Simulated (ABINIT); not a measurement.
# Quasiparticle gap of AgCl (Pm-3m) in ABINIT, part 2 of 2

Aim: the G0W0 gap of AgCl (Pm-3m) on LDA, step by step.

ABINIT 10.8.3; LDA and many-body steps on it, plane waves. Known limits of the many-body steps: not at the basis limit; d shell near the gap, gap tends to lie low; no spin-orbit coupling; coarse k mesh.

So far. Step 2 (Ground state): The gap is indirect, with the least direct gap 1.51 eV higher. Step 3 (Bands along the symmetry lines): The gap is 0.273 eV, as in the run before at this level.

## (4) Empty states on the mesh, 4×4×4 mesh, 141 bands

Level of this step: DFT, LDA, plane waves, norm-conserving pseudopotentials (ABINIT).

The sums over transitions need many empty states on a uniform mesh; this step solves for them.

run.abi

```
acell 3*1.0 Angstrom
rprim 
  3.433973000000 0.000000000000 0.000000000000
  0.000000000000 3.433973000000 0.000000000000
  0.000000000000 0.000000000000 3.433973000000
ntypat 2
znucl 47 17
natom 2
typat 1 2
xred 
  0.000000000000 0.000000000000 0.000000000000
  0.500000000000 0.500000000000 0.500000000000
pp_dirpath "pseudos"
pseudos "Ag.upf, Cl.upf"
ecut 39
ngkpt 4 4 4
nshiftk 1
shiftk 0 0 0
kptopt 1
chksymbreak 0
irdden 1
istwfk *1
nband 141
prtvol 0
optdriver 6
gwr_task "HDIAGO"
paral_kgb 0
occopt 1
indata_prefix "in"
outdata_prefix "out"
tmpdata_prefix "tmp"
```

Started as:

```
$ OMP_NUM_THREADS=1 mpirun -n 4 abinit run.abi > log
```

Numbers of over 12 decimals in the logs are rounded to 6 here.

Output:

```text
[banner, memory and clock lines left out]
.Version 10.8.3 of ABINIT. v10.8.2 released Aug 2026.

 Symmetries : space group Pm -3 m (#221); Bravais cP (primitive cubic)
[... echo of the input left out ...]
== DATASET  1 ==================================================================
-   mpi_nproc: 4, omp_nthreads: 1 (-1 if OMP is not activated)

--- !DatasetInfo
iteration_state: {dtset: 1, }
dimensions: {natom: 2, nkpt: 10, mband: 141, nsppol: 1, nspinor: 1, nspden: 1, mpw: 3197, }
cutoff_energies: {ecut:  39.0, pawecutdg:  -1.0, }
electrons: {nelect:   2.60000000E+01, charge:   0.00000000E+00, occopt:   1.00000000E+00, tsmear:   1.00000000E-02, }

.Using double precision arithmetic; gwpc =  8

- Reading GS density from: in_DEN

--- Pseudopotential description ------------------------------------------------
- Ag Generated using ONCVPSP code by D. R. Hamann
- 47.00000  19.00000  180309                  znucl, zion, pspdat
12 -1012 2 -1 1484                            pspcod,pspxc,lmax,lloc,mmax
     nproj     2     2     2
  pspatm : epsatm=   27.75151743
         --- l  ekb(1:nproj) -->
             0    9.563916   -0.377404
             1    3.385278   -0.142579
             2   -1.707172   -0.417657
 pspatm: atomic psp has been read  and splines computed

- Cl Generated using ONCVPSP code by D. R. Hamann
- 17.00000   7.00000  180309                  znucl, zion, pspdat
12 -1012 2 -1 1016                            pspcod,pspxc,lmax,lloc,mmax
     nproj     2     2     2
  pspatm : epsatm=    8.88507506
         --- l  ekb(1:nproj) -->
             0    8.195043    0.715728
             1    3.854313    1.104197
             2   -2.920207   -0.831515
 pspatm: atomic psp has been read  and splines computed

   9.52551405E+02                                ecore*ucvol(ha*bohr**3)

 Total charge density [el/Bohr^3]
)     Maximum=    2.1499E+00  at reduced coord.    0.9250    0.9500    0.9500
)     Minimum=    5.1519E-03  at reduced coord.    0.5000    0.5000    0.5000
   Integrated=    2.6000E+01

 === KS gaps after direct diagonalization ===
 Indirect band gap semiconductor
 Fundamental gap:     0.273 (eV)
   VBM:     4.514 (eV) at k: [ 5.0000E-01,  0.0000E+00,  0.0000E+00]
   CBM:     4.787 (eV) at k: [ 0.0000E+00,  0.0000E+00,  0.0000E+00]
 Direct gap:         1.787 (eV) at k: [ 0.0000E+00,  0.0000E+00,  0.0000E+00]

== END DATASET(S) ==============================================================

 -outvars: echo values of variables after computation  --------
           etotal      0.0000000000E+00
            nband         141
             nkpt          10
          spgroup         221
 [... the other variables as echoed above ...]

 Calculation completed.
```

This step gave:

```
gap                                                           : 0.2732 eV
k of the valence top                                          : 0.5, 0, 0
k of the conduction bottom                                    : 0, 0, 0
least direct gap                                              : 1.787 eV
k points computed                                             : 10
lowest point of the top converged band, above the valence top : 106.5459 eV
```

On this mesh the gap is 0.273 eV.

## (5) Screening, 4×4×4 mesh, 133 bands, screening to 217.7 eV

The RPA dielectric matrix is built and inverted for each q.

This step: RPA screening on LDA, plane waves, norm-conserving pseudopotentials.

run.abi, as its differences from that of step 4:

```diff
@@ -20,10 +20,11 @@
 chksymbreak 0
-irdden 1
 istwfk *1
-nband 141
-prtvol 0
-optdriver 6
-gwr_task "HDIAGO"
-paral_kgb 0
 occopt 1
+irdwfk 1
+optdriver 3
+nband 133
+ecuteps 8
+inclvkb 2
+awtr 1
+symchi 1
 indata_prefix "in"
```

Output:

```text
.Version 10.8.3 of ABINIT. v10.8.2 released Aug 2026.

 Symmetries : space group Pm -3 m (#221); Bravais cP (primitive cubic)
[... echo of the input left out ...]
== DATASET  1 ==================================================================
-   mpi_nproc: 4, omp_nthreads: 1 (-1 if OMP is not activated)

--- !DatasetInfo
iteration_state: {dtset: 1, }
dimensions: {natom: 2, nkpt: 10, mband: 133, nsppol: 1, nspinor: 1, nspden: 1, mpw: 3197, }
cutoff_energies: {ecut:  39.0, pawecutdg:  -1.0, }
electrons: {nelect:   2.60000000E+01, charge:   0.00000000E+00, occopt:   1.00000000E+00, tsmear:   1.00000000E-02, }

 SCREENING: Calculation of the susceptibility and dielectric matrices

 Based on a program developped by R.W. Godby, V. Olevano, G. Onida, and L. Reining.
 Incorporated in ABINIT by V. Olevano, G.-M. Rignanese, and M. Torrent.
.Using double precision arithmetic ; gwpc =  8

[... cell and pseudopotentials left out ...]
--------------------------------------------------------------------------------

 ==== K-mesh for the wavefunctions ====
 Number of points in the irreducible wedge :    10
[... list of points left out ...]
 Together with 48 symmetry operations and time-reversal symmetry
 yields    64 points in the full Brillouin Zone.

 ==== Q-mesh for the screening function ====
 Number of points in the irreducible wedge :    10
[... list of points left out ...]
 Together with 48 symmetry operations and time-reversal symmetry
 yields    64 points in the full Brillouin Zone.

 setmesh: FFT mesh size selected  =    27x   27x   27
          total number of points  =        19683

 vcoul_init : cutoff-mode = AUXILIARY_FUNCTION
 q-points for optical limit:   1
     1)      0.000010    0.000020    0.000030

- screening: taking advantage of time-reversal symmetry
- Maximum band index for partially occupied states nbvw = 13
- Remaining bands to be divided among processors   nbcw = 120
- Number of bands treated by each node ~30

 Number of electrons calculated from density =   26.0000; Expected =   26.0000
 average of density, n =  0.095145
 r_s =    1.3589
 omega_plasma =   29.7542 [eV]

 calculating chi0 at frequencies [eV] :
  1    0.000000E+00    0.000000E+00
  2    0.000000E+00    2.975423E+01

--------------------------------------------------------------------------------
  q-point number  1        q = ( 0.000000, 0.000000, 0.000000) [r.l.u.]
--------------------------------------------------------------------------------
[... chi0 elements left out ...]
 For q-point:  0.000010 0.000020 0.000030
  dielectric constant =   8.3392
  dielectric constant without local fields =   8.8234

  Average fulfillment of the sum rule on Im[epsilon] for q-point    1 :     73.27  [%]
[... wings left out ...]
  q-point number  2        q = ( 0.250000, 0.000000, 0.000000) [r.l.u.]
--------------------------------------------------------------------------------
[... chi0 elements left out ...]
  Average fulfillment of the sum rule on Im[epsilon] for q-point    2 :     84.31  [%]

 [... 8 further q-points ...]
```

Numbers from this step:

```yaml
eps_infinity_with_local_fields_on_this_mesh_along_the_program_s_q_direction: 8.339
the_same_without_local_fields: 8.823
plasma_frequency: 29.75 eV
plane_waves_in_the_screening_matrix: 305
```

Local fields lower ε∞ by 5 %. On a Γ-centred mesh this coarse the value itself is usually too large, while a short band sum pulls it down.

## (6) Self-energy, 4×4×4 mesh, 133 bands, screening to 217.7 eV

The self-energy is evaluated for the states that the input lists, and the levels follow from it, in one-shot runs by the linearised quasiparticle equation.

This step: G0W0 on LDA, plane waves, norm-conserving pseudopotentials.

run.abi, as its differences from that of step 5:

```diff
@@ -23,8 +23,17 @@
 irdwfk 1
-optdriver 3
+optdriver 4
 nband 133
+gwcalctyp 0
+ecutsigx 39
+symsigma 1
+nkptgw 2
+kptgw 
+  0.5000000000 0.0000000000 0.0000000000
+  0.0000000000 0.0000000000 0.0000000000
+bdgw 
+  12 15
+  11 16
 ecuteps 8
-inclvkb 2
-awtr 1
-symchi 1
+irdscr 1
+ppmodel 1
 indata_prefix "in"
```

Output:

```text
.Version 10.8.3 of ABINIT. v10.8.2 released Aug 2026.

 Symmetries : space group Pm -3 m (#221); Bravais cP (primitive cubic)
[... echo of the input left out ...]
== DATASET  1 ==================================================================
-   mpi_nproc: 4, omp_nthreads: 1 (-1 if OMP is not activated)

--- !DatasetInfo
iteration_state: {dtset: 1, }
dimensions: {natom: 2, nkpt: 10, mband: 133, nsppol: 1, nspinor: 1, nspden: 1, mpw: 3197, }
cutoff_energies: {ecut:  39.0, pawecutdg:  -1.0, }
electrons: {nelect:   2.60000000E+01, charge:   0.00000000E+00, occopt:   1.00000000E+00, tsmear:   1.00000000E-02, }

 SIGMA: Calculation of the GW corrections

 Based on a program developped by R.W. Godby, V. Olevano, G. Onida, and L. Reining.
 Incorporated in ABINIT by V. Olevano, G.-M. Rignanese, and M. Torrent.
.Using double precision arithmetic ; gwpc =  8

[... cell and pseudopotentials left out ...]
--------------------------------------------------------------------------------

 ==== K-mesh for the wavefunctions ====
 Number of points in the irreducible wedge :    10
[... list of points left out ...]
 Together with 48 symmetry operations and time-reversal symmetry
 yields    64 points in the full Brillouin Zone.

 ==== Q-mesh for screening function ====
 Number of points in the irreducible wedge :    10
[... list of points left out ...]
 Together with 48 symmetry operations and time-reversal symmetry
 yields    64 points in the full Brillouin Zone.

 vcoul_init : cutoff-mode = AUXILIARY_FUNCTION
 q-points for optical limit:   1
     1)      0.000010    0.000020    0.000030
 setmesh: FFT mesh size selected  =    40x   40x   40
          total number of points  =        64000

 Number of electrons calculated from density =   26.0000; Expected =   26.0000
 average of density, n =  0.095145
 r_s =    1.3589
 omega_plasma =   29.7542 [eV]

 === KS Band Gaps ===
  >>>> For spin  1
   Minimum direct gap =   1.7872 [eV], located at k-point      :   0.0000  0.0000  0.0000
   Fundamental gap    =   0.2732 [eV], Top of valence bands at :   0.5000  0.0000  0.0000
                                       Bottom of conduction at :   0.0000  0.0000  0.0000
 SIGMA fundamental parameters:
 PLASMON POLE MODEL  1
 number of plane-waves for SigmaX                 3191
 number of plane-waves for SigmaC and W            305
 number of plane-waves for wavefunctions          3191
 number of bands                                   133
 number of independent spin polarizations            1
 number of spinorial components                      1
 number of k-points in IBZ                          10
 number of q-points in IBZ                          10
 number of symmetry operations                      48
 number of k-points in BZ                           64
 number of q-points in BZ                           64
 number of frequencies for dSigma/dE                 9
 frequency step for dSigma/dE [eV]                0.25
 number of omega for Sigma on real axis              0
 max omega for Sigma on real axis  [eV]           0.00
 zcut for avoiding poles [eV]                     0.10

 EPSILON^-1 parameters (SCR file):
 dimension of the eps^-1 matrix on file            305
 dimension of the eps^-1 matrix used               305
 number of plane-waves for wavefunctions          3191
 number of bands                                   133
 number of q-points in IBZ                          10
 number of frequencies                               2
 number of real frequencies                          1
 number of imag frequencies                          1

 matrix elements of self-energy operator (all in [eV])

 Perturbative Calculation

--- !SelfEnergy_ee
iteration_state: {dtset: 1, }
kpoint     : [   0.500,    0.000,    0.000, ]
spin       : 1
KS_gap     :    4.617
QP_gap     :    6.077
Delta_QP_KS:    1.461
data: !SigmaeeData |
     Band     E0 <VxcDFT>   SigX SigC(E0)      Z dSigC/dE  Sig(E)    E-E0       E
       12   4.514 -18.976 -23.695   3.470   0.786  -0.273 -19.957  -0.981   3.533
       13   4.514 -18.976 -23.695   3.470   0.786  -0.273 -19.957  -0.981   3.533
       14   9.131 -10.713  -5.763  -4.366   0.821  -0.217 -10.233   0.480   9.611
       15   9.796 -14.024  -8.174  -5.009   0.796  -0.257 -13.355   0.669  10.464

--- !SelfEnergy_ee
iteration_state: {dtset: 1, }
kpoint     : [   0.000,    0.000,    0.000, ]
spin       : 1
KS_gap     :    1.787
QP_gap     :    3.384
Delta_QP_KS:    1.597
data: !SigmaeeData |
     Band     E0 <VxcDFT>   SigX SigC(E0)      Z dSigC/dE  Sig(E)    E-E0       E
       11   3.000 -14.227 -18.416   2.837   0.782  -0.279 -15.285  -1.057   1.943
       12   3.000 -14.227 -18.416   2.837   0.782  -0.279 -15.285  -1.057   1.943
       13   3.000 -14.227 -18.416   2.837   0.782  -0.279 -15.285  -1.057   1.943
       14   4.787 -11.879  -7.280  -3.939   0.818  -0.223 -11.339   0.540   5.327
       15  13.687 -12.371  -7.117  -4.476   0.820  -0.220 -11.733   0.637  14.325
       16  13.687 -12.371  -7.117  -4.476   0.820  -0.220 -11.733   0.637  14.325

== END DATASET(S) ==============================================================
================================================================================

 -outvars: echo values of variables after computation  --------
           etotal      0.0000000000E+00
            nband         133
             nkpt          10
          spgroup         221
 [... the other variables as echoed above ...]

 Calculation completed.
```

This step gave:

- G0W0 gap on the points computed: 1.794 eV
- starting gap on the mesh: 0.2732 eV
- k of the valence top: 0.5, 0, 0
- k of the conduction bottom: 0, 0, 0
- Z at the valence top: 0.786
- Z at the conduction bottom: 0.818
- least direct G0W0 gap on the computed points: 3.384 eV

The gap on the mesh goes from 0.27 eV to 1.79 eV, a correction of +1.52 eV.

Limits: finite bands, cutoff and mesh; d shell near the gap, gap tends to lie low; no spin-orbit coupling; coarse k mesh. v1 is the top filled band, c1 the lowest empty one. The levels before and after the correction (eV, zero at the valence-band top of each column):

```tsv
	conduction bottom	valence top
Kohn-Sham	0.27	0.00
G0W0	1.79	0.00
```

```tsv
	level	energy (eV)
Kohn-Sham	(0.5 0 0) v2-v1	0.000
Kohn-Sham	(0.5 0 0) c1	4.617
Kohn-Sham	(0.5 0 0) c2	5.281
Kohn-Sham	Γ v3-v1	-1.514
Kohn-Sham	Γ c1	0.273
Kohn-Sham	Γ c2-c3	9.173
G0W0	(0.5 0 0) v2-v1	0.000
G0W0	(0.5 0 0) c1	6.078
G0W0	(0.5 0 0) c2	6.931
G0W0	Γ v3-v1	-1.590
G0W0	Γ c1	1.794
G0W0	Γ c2-c3	10.792
```

## (8) What came out

```json
{
  "LDA gap": "0.27 eV, indirect",
  "G0W0 gap on the mesh": "1.79 eV",
  "GW settings": "4×4×4 mesh, 133 bands, screening to 217.7 eV, Godby-Needs plasmon pole",
  "known limits": "not at the basis limit; d shell near the gap, gap tends to lie low; no spin-orbit coupling; coarse k mesh"
}
```

G0W0 moves the gap on the mesh from 0.27 eV to 1.79 eV (+1.52 eV), with Z of 0.79 and 0.82 at the edges. Local fields lower the RPA ε∞ on this mesh from 8.82 to 8.34; a Γ-centred mesh this coarse tends to raise both, most where the direct gap is narrow, while a short band sum lowers them. Only 2 of the mesh's irreducible points were corrected, so a valley elsewhere could overtake. Bands and cutoff are finite, so the gap is not at the basis limit. The miss can reach some tenths of an eV and take either sign; the mesh is an error of its own. In the G0W0 run levels were corrected at 2 k points alone, so a gap called «on the mesh» is the least over those, and an edge elsewhere would be missed. The 4×4×4 mesh is coarse for this cell, which bears on the long-range parts of exchange and screening. A d shell, filled or nearly so, lies near the gap. One-shot GW converges very slowly in bands there, not always from below, and on a semilocal start the gap tends to come out low; starts rich in exact exchange can overshoot instead. The many-body steps are scalar-relativistic: spin-orbit coupling is not in them.

[Paths, hosts, dates, memory and timing lines, banners, echoed tables and standing remarks are left out of the program output.]

[Logs are printed without paths, hosts, clocks, repeated set-up lines and the standing remarks that a program may print on its own settings, such as how far it seeks lower states.]

[Runs of the session that timed out or met a known fault of the program may be left out.]

[Hosts, paths, dates, database ids (printed as entryN), source tags and the programs' standing remarks are cut or masked in the printed files.]

[G0W0 gaps are taken among the corrected bands and points alone; a level outside them can change the order at an edge.]

[Where the unnamed code stands beside ABINIT at settings called matched, ABINIT's density can come from a denser mesh and the files from another edition; pairs whose starting gaps differed by over 0.03 eV were left out, so agreement reads better than it is.]
